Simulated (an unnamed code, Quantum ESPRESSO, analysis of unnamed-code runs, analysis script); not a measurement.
**H_O in Li2O (Fm-3m): levels and formation energies (Quantum ESPRESSO)**

At which Fermi levels does H_O in Li2O (Fm-3m) change its charge? Model: a cell of 81 host atoms with 1 O taken out and 1 H put in.

Calculated with Quantum ESPRESSO 7.5; Quantum ESPRESSO plane-wave DFT, PBEsol, GBRV 1.5 PBEsol potentials.

## (1) Starting point

The cell holds 81 atoms: 54 Li, 26 O and 1 H. Cell: a = 9.719 Å, b = 9.719 Å, c = 9.719 Å, α = 60.0°, β = 60.0°, γ = 60.0°. It derives from Li2O (space group Fm-3m). Nearest the centre at fractional (0.667, 0.333, 0.667): H72 at 0.00 Å, Li31 at 1.98 Å, Li44 at 1.98 Å, Li68 at 1.98 Å, Li34 at 1.98 Å, Li62 at 1.98 Å, Li58 at 1.98 Å, Li40 at 1.98 Å.

Structure file:

```
CELL_PARAMETERS angstrom
0.00000 6.87259 6.87259
6.87259 0.00000 6.87259
6.87259 6.87259 0.00000
ATOMIC_POSITIONS crystal
Li 0.25000 0.25000 0.25000
Li 0.08333 0.08333 0.08333
O 0.00000 0.00000 0.00000
Li 0.25000 0.25000 0.58333
Li 0.08333 0.08333 0.41667
O 0.00000 0.00000 0.33333
Li 0.25000 0.25000 0.91667
Li 0.08333 0.08333 0.75000
O 0.00000 0.00000 0.66667
Li 0.25000 0.58333 0.25000
Li 0.08333 0.41667 0.08333
O 0.00000 0.33333 0.00000
Li 0.25000 0.58333 0.58333
Li 0.08333 0.41667 0.41667
O 0.00000 0.33333 0.33333
Li 0.25000 0.58333 0.91667
Li 0.08333 0.41667 0.75000
O 0.00000 0.33333 0.66667
Li 0.25000 0.91667 0.25000
Li 0.08333 0.75000 0.08333
O 0.00000 0.66667 0.00000
Li 0.25000 0.91667 0.58333
Li 0.08333 0.75000 0.41667
O 0.00000 0.66667 0.33333
Li 0.25000 0.91667 0.91667
Li 0.08333 0.75000 0.75000
O 0.00000 0.66667 0.66667
Li 0.58333 0.25000 0.25000
Li 0.41667 0.08333 0.08333
O 0.33333 0.00000 0.00000
Li 0.58333 0.25000 0.58333
Li 0.41667 0.08333 0.41667
O 0.33333 0.00000 0.33333
Li 0.58333 0.25000 0.91667
Li 0.41667 0.08333 0.75000
O 0.33333 0.00000 0.66667
Li 0.58333 0.58333 0.25000
Li 0.41667 0.41667 0.08333
O 0.33333 0.33333 0.00000
Li 0.58333 0.58333 0.58333
Li 0.41667 0.41667 0.41667
O 0.33333 0.33333 0.33333
Li 0.58333 0.58333 0.91667
Li 0.41667 0.41667 0.75000
O 0.33333 0.33333 0.66667
Li 0.58333 0.91667 0.25000
Li 0.41667 0.75000 0.08333
O 0.33333 0.66667 0.00000
Li 0.58333 0.91667 0.58333
Li 0.41667 0.75000 0.41667
O 0.33333 0.66667 0.33333
Li 0.58333 0.91667 0.91667
Li 0.41667 0.75000 0.75000
O 0.33333 0.66667 0.66667
Li 0.91667 0.25000 0.25000
Li 0.75000 0.08333 0.08333
O 0.66667 0.00000 0.00000
Li 0.91667 0.25000 0.58333
Li 0.75000 0.08333 0.41667
O 0.66667 0.00000 0.33333
Li 0.91667 0.25000 0.91667
Li 0.75000 0.08333 0.75000
O 0.66667 0.00000 0.66667
Li 0.91667 0.58333 0.25000
Li 0.75000 0.41667 0.08333
O 0.66667 0.33333 0.00000
Li 0.91667 0.58333 0.58333
Li 0.75000 0.41667 0.41667
O 0.66667 0.33333 0.33333
Li 0.91667 0.58333 0.91667
Li 0.75000 0.41667 0.75000
H 0.66667 0.33333 0.66667
Li 0.91667 0.91667 0.25000
Li 0.75000 0.75000 0.08333
O 0.66667 0.66667 0.00000
Li 0.91667 0.91667 0.58333
Li 0.75000 0.75000 0.41667
O 0.66667 0.66667 0.33333
Li 0.91667 0.91667 0.91667
Li 0.75000 0.75000 0.75000
O 0.66667 0.66667 0.66667
```

The host's dielectric constants go in as inputs: 2.94 for the electrons alone, 7.43 with the ions, from a response run on this crystal (DFPT, PBEsol, ph.x of Quantum ESPRESSO) at that run's own cell.

The cell's shortest repeat is 9.7 Å.

## (2) Quantum ESPRESSO: the charge states

Each charge needs its own total energy at its own relaxed structure. Quantum ESPRESSO starts from the structures that the unnamed code relaxed in the same cell. A uniform background keeps charged cells neutral.

Method: Quantum ESPRESSO plane-wave DFT, PBEsol, GBRV 1.5 PBEsol potentials. One state in full; the table below says how the others differ.

Input file pw.in:

```
&CONTROL
  calculation = 'relax'
  prefix = 'pwscf'
  outdir = './tmp'
  pseudo_dir = './pseudo'
  tprnfor = .true.
  disk_io = 'low'
  nstep = 70
  forc_conv_thr = 0.00078
  etot_conv_thr = 0.0001
/
&SYSTEM
  ibrav = 0
  nat = 81
  ntyp = 3
  ecutwfc = 40
  ecutrho = 324
  nbnd = 164
  occupations = 'fixed'
  tot_charge = -1
  nosym = .true.
/
&ELECTRONS
  conv_thr = 8d-08
  electron_maxstep = 100
  mixing_beta = 0.5
/
&IONS
  ion_dynamics = 'bfgs'
/
ATOMIC_SPECIES
Li     6.9400 li_pbesol_v1.4.uspp.F.UPF
O     15.9990 o_pbesol_v1.2.uspp.F.UPF
H      1.0080 h_pbesol_v1.4.uspp.F.UPF
CELL_PARAMETERS angstrom
   0.0000000000    6.8725859232    6.8725859232
   6.8725859232    0.0000000000    6.8725859232
   6.8725859232    6.8725859232    0.0000000000
ATOMIC_POSITIONS crystal
Li     0.2478307681    0.2517264749    0.2477829133
Li     0.0815629753    0.0842044598    0.0815240292
[... 12 atom lines left out ...]
O      0.0005167490    0.3355642300    0.3283147118
[... 15 atom lines left out ...]
Li     0.5788825516    0.2481488520    0.5788386504
[... 2 atom lines left out ...]
Li     0.5899665531    0.2453219141    0.9192009852
[... 4 atom lines left out ...]
O      0.3283538724    0.3355449694    0.0004659478
Li     0.5787891093    0.5936291990    0.5788341097
[... 3 atom lines left out ...]
Li     0.4053486356    0.4211027254    0.7517885790
[... 13 atom lines left out ...]
Li     0.9192319709    0.2452658605    0.5899917429
[... 3 atom lines left out ...]
Li     0.7545204374    0.0803769648    0.7544764922
[... 5 atom lines left out ...]
Li     0.7518677411    0.4210633115    0.4052815458
[... 2 atom lines left out ...]
Li     0.7546433579    0.4099441751    0.7546300085
H      0.8230365785    0.1774143498    0.8228744378
[... 8 atom lines left out ...]
O      0.6644829750    0.6711404258    0.6643668491
K_POINTS crystal
1
0.25 0.25 0.25 1.0
```

Input file pp_potential.in:

```
&INPUTPP
  prefix = 'pwscf'
  outdir = './tmp'
  filplot = 'potential.dat'
  plot_num = 11
/
&PLOT
  nfile = 1
  filepp(1) = 'potential.dat'
  iflag = 3
  output_format = 6
  fileout = 'potential.cube'
/
```

Command:

```console
OMP_NUM_THREADS=1 mpirun -n 8 pw.x -in pw.in > pw.out
OMP_NUM_THREADS=1 mpirun -n 8 pp.x -in pp_potential.in > pp_potential.out
```

Log:

```text
[shortened: banners, details of potentials and solvers, and blank lines are left out]
     one sub-group per band group will be used
     scalapack distributed-memory algorithm (size of sub-group:  2*  2 procs)
     bravais-lattice index     =            0
     lattice parameter (alat)  =      18.3668  a.u.
     unit-cell volume          =    4381.1400 (a.u.)^3
     number of atoms/cell      =           81
     number of atomic types    =            3
     number of electrons       =       320.00
     number of Kohn-Sham states=          164
     kinetic-energy cutoff     =      40.0000  Ry
     charge density cutoff     =     324.0000  Ry
     scf convergence threshold =      8.0E-08
     mixing beta               =       0.5000
     number of iterations used =            8  plain     mixing
     energy convergence thresh.=      1.0E-04
     force convergence thresh. =      7.8E-04
     Exchange-correlation= SLA  PW   PSX  PSC
                           (   1   4  10   8   0   0   0)
     nstep                     =           70
     crystal axes: (cart. coord. in units of alat)
               a(1) = (   0.000000   0.707107   0.707107 )
               a(2) = (   0.707107   0.000000   0.707107 )
               a(3) = (   0.707107   0.707107   0.000000 )
     PseudoPot. # 1 for Li read from file:
     li_pbesol_v1.4.uspp.F.UPF
     Pseudo is Ultrasoft, Zval =  3.0
     PseudoPot. # 2 for O  read from file:
     o_pbesol_v1.2.uspp.F.UPF
     Pseudo is Ultrasoft + core correction, Zval =  6.0
[...]
PseudoPot. # 3 for H  read from file:
     h_pbesol_v1.4.uspp.F.UPF
     Pseudo is Ultrasoft, Zval =  1.0
     atomic species   valence    mass     pseudopotential
     Li                3.00     6.94000     Li( 1.00)
     O                 6.00    15.99900     O ( 1.00)
     H                 1.00     1.00800     H ( 1.00)
     No symmetry found
     site n.     atom                  positions (alat units)
         1        Li     tau(   1) = (   0.3532065   0.3504518   0.3532403  )
[...]
number of k points=     1
                       cart. coord. in units 2pi/alat
        k(    1) = (   0.1767767   0.1767767   0.1767767), wk =   2.0000000
     Dense  grid:   431263 G-vectors     FFT dimensions: ( 108, 108, 108)
     Smooth grid:   149509 G-vectors     FFT dimensions: (  75,  75,  75)
     starting charge     294.6563, renormalised to     320.0000
     Self-consistent Calculation
     iteration #  1     ecut=    40.00 Ry     beta= 0.50
     total energy              =   -1621.20690986 Ry
     estimated scf accuracy    <       3.20394942 Ry
     iteration #  2     ecut=    40.00 Ry     beta= 0.50
[...]
total energy              =   -1621.36936605 Ry
     estimated scf accuracy    <       0.00000023 Ry
     iteration # 12     ecut=    40.00 Ry     beta= 0.50
[...]
k = 0.1768 0.1768 0.1768 ( 18717 PWs)   bands (ev):
   -39.6119 -39.5932 -39.5322 -39.5289 -39.5246 -39.5183 -39.5180 -39.5086
[...]
highest occupied, lowest unoccupied level (ev):     5.8823    8.1918
!    total energy              =   -1621.36936610 Ry
     estimated scf accuracy    <          6.5E-09 Ry
[...]
convergence has been achieved in  12 iterations
     Forces acting on atoms (cartesian axes, Ry/au):
     atom    1 type  1   force =     0.00010983    0.00037834    0.00010872
[...]
Total force =     0.003219     Total SCF correction =     0.000175
[...]
bfgs converged in   1 scf cycles and   0 bfgs steps
[...]
End of BFGS Geometry Optimization
     Final energy             =   -1621.3693660969 Ry
[...]
ATOMIC_POSITIONS (crystal)
Li               0.2478307681        0.2517264749        0.2477829133
[...]
JOB DONE.
```

Elapsed: 44 s, on 8 MPI ranks of Arm Neoverse V1, shared host; peak memory 1.8 GiB.

The runs, on 8 MPI ranks of Arm Neoverse V1, shared host:

```tsv
charge	moment held (μB)	k-points	occupations	outcome	force calls	largest force component (eV/Å)	time
−1	no spin	one point at (¼, ¼, ¼)	fixed	converged	1	0.018	44 s
+1	no spin	one point at (¼, ¼, ¼)	fixed	converged	1	0.016	40 s
+2	1	one point at (¼, ¼, ¼)	fixed	converged	1	0.016	99 s
0	1	one point at (¼, ¼, ¼)	fixed	converged	1	0.0043	99 s
```

## (3) Corrections and levels

A charged cell interacts with its periodic copies and the background. The energy of a point charge, screened by the host's static dielectric constant, removes the leading part. The potential at far atoms (Gaussian weight of 0.7 Å), less the host's and less the model's, gives a shift, which enters times the charge.

The host is the defect-free supercell at the same k-points; band edges come from the unit cell, dense mesh. Chemical potentials: H (H2 molecule), Li (bcc) and O (O2 molecule), in the same program.

Quantum ESPRESSO, by state, in eV:

```tsv
charge	moment (μB)	energy over the host, electrons at the valence top	point-charge term	shift at far sites	its spread	correction
−1	0	431.298	0.323	-0.046	0.036	0.369
+1	0	423.093	0.323	-0.129	0.038	0.194
+2	1	423.223	1.294	-0.251	0.068	0.792
0	1	427.955	0.000	-0.105	0.042	0.000
```

Potentials at atomic sites for charge −1, some of the atoms:

```tsv
atom	distance from the model charge, at the starting site (Å)	potential less the host's (eV)	point-charge model (eV)
Li34	2.005	0.353	0.346
Li31	2.070	0.322	0.317
O15	3.267	-0.083	0.015
O69	3.276	-0.171	0.014
Li61	3.714	-0.058	-0.040
Li43	3.790	-0.123	-0.047
Li14	3.796	-0.115	-0.048
Li64	3.812	-0.206	-0.049
Li50	3.823	-0.245	-0.050
O24	4.590	-0.205	-0.109
Li28	4.974	-0.110	-0.090
Li26	4.976	-0.110	-0.090
Li49	4.996	-0.186	-0.090
O36	5.589	-0.095	-0.109
Li73	5.922	-0.171	-0.133
Li32	5.934	-0.189	-0.113
```

Levels between the charges obtained, the lowest state of each, in eV from the valence top:

```tsv
level	corrected	uncorrected
(+2/+1)	-0.728	-0.130
(+1/0)	4.669	4.863
(0/−1)	3.712	3.343
```

Limit set by the element alone; other compounds of these elements are not counted. Chemical potentials from the elements' reference states: Li 0.00 eV, O -5.64 eV, H 0.00 eV. Formation energy by charge state (Li-rich; gap 4.89 eV):

```tsv
charge	at valence top (eV)	at conduction bottom (eV)	correction included (eV)
+2	-2.48	7.30	0.79
+1	-3.21	1.68	0.19
0	1.46	1.46	0.00
−1	5.17	0.28	0.37
```

(Fermi level (eV), lowest formation energy (eV)): (0.00, -3.21), (0.44, -2.77), (0.89, -2.32), (1.33, -1.88), (1.78, -1.43), (2.22, -0.99), (2.67, -0.54), (3.11, -0.10), (3.56, 0.35), (4.00, 0.79), (4.45, 0.72), (4.89, 0.28)

Limit set by the element alone; other compounds of these elements are not counted. Chemical potentials from the elements' reference states: O 0.00 eV, Li -2.82 eV, H 0.00 eV. Formation energy by charge state (O-rich; gap 4.89 eV):

```tsv
charge	at valence top (eV)	at conduction bottom (eV)	correction included (eV)
+2	3.16	12.94	0.79
+1	2.43	7.32	0.19
0	7.10	7.10	0.00
−1	10.81	5.92	0.37
```

```json
{"Fermi level (eV)": "0.00", "lowest formation energy (eV)": "2.43"}
{"Fermi level (eV)": "0.44", "lowest formation energy (eV)": "2.87"}
{"Fermi level (eV)": "0.89", "lowest formation energy (eV)": "3.32"}
{"Fermi level (eV)": "1.33", "lowest formation energy (eV)": "3.76"}
{"Fermi level (eV)": "1.78", "lowest formation energy (eV)": "4.21"}
{"Fermi level (eV)": "2.22", "lowest formation energy (eV)": "4.65"}
{"Fermi level (eV)": "2.67", "lowest formation energy (eV)": "5.10"}
{"Fermi level (eV)": "3.11", "lowest formation energy (eV)": "5.54"}
{"Fermi level (eV)": "3.56", "lowest formation energy (eV)": "5.99"}
{"Fermi level (eV)": "4.00", "lowest formation energy (eV)": "6.43"}
{"Fermi level (eV)": "4.45", "lowest formation energy (eV)": "6.36"}
{"Fermi level (eV)": "4.89", "lowest formation energy (eV)": "5.92"}
```

## (4) Outcome

```json
{
 "gap of the host": "4.89 eV",
 "level (plus 1/minus 1)": "4.19 eV above the valence top",
 "formation energy at charge plus 1, Fermi level at the valence top, the exchanged atoms from their elements": "2.43 eV",
 "formation energy at charge 0, Fermi level at the valence top, the exchanged atoms from their elements": "7.10 eV",
 "formation energy at charge minus 1, Fermi level at the valence top, the exchanged atoms from their elements": "10.81 eV"
}
```

**Reading.** With Quantum ESPRESSO, H_O has (+1/−1) at 4.19 eV above the valence top, in a gap of 4.89 eV (charges −1 to +2 were run). The largest correction, 0.792 eV at charge +2, is 1.294 eV from the point charge and -0.501 eV from the shift. Of the steps between neighbouring charges, (+2/+1) (-0.73 eV) lies outside the gap. Where such a step puts a carrier into a host band, it costs more at these k-points than at the band edge (no band-filling term is applied), and its value means little; where the carrier stays bound, the too small gap or a large relaxation puts the step outside. The step into charge 0 lies higher than the step out of it, so by these energies that charge is never the lowest (negative-U order). (+1/0) stands at 4.67 eV corrected and at 4.97 eV with the shift of the neutral cell alone; the second value is within 0.25 eV of a band edge or past it. The correction assumes a bound carrier. At charge +2 the lowest empty level stands within 0.1 eV of the host's valence top or under it, so that hole isn't clearly bound. The largest move off an ideal site is 0.1 Å at charge +2 and 2.2 Å at −1; each charge was relaxed from one start, so a lower structure may have been missed. At some charges H72 ends up to 2.1 Å off the site that it was put on. The potential shift scatters over the far sites; times the charge that is up to 0.14 eV, a measure of how far the corrections hold. Under Li-rich conditions the lowest formation energy of the charges run is negative for Fermi levels from 0.00 to 3.21 eV. The foreign element is taken from its own standard phase; compounds that it forms with the host's elements would lower its chemical potential, for oxides and fluorides by several eV, and raise these energies as much. The elemental reference is the H2 molecule and O2 molecule, taken at 0 K, with no correction of the binding and no zero-point energy. Limits: one k-point off the zone centre stands for the whole zone; the host was not tested for a distortion of lower energy; PBEsol makes the gap too small and tends to spread out bound carriers.

[Logs are printed without paths, hosts, clocks, repeated set-up lines and the standing remarks that a program may print on its own settings, such as how far it seeks lower states.]

[Hosts, paths, dates, database ids (printed as entryN), source tags and the programs' standing remarks are cut or masked in the printed files.]

[Where a table of states has a column of steps, it counts the stored structures, which are thinned; the runs took as many ionic steps or more.]

[For some hosts the program warned that the k-mesh of the response run may be too coarse for force constants and the static dielectric constant; such warnings are not shown here.]
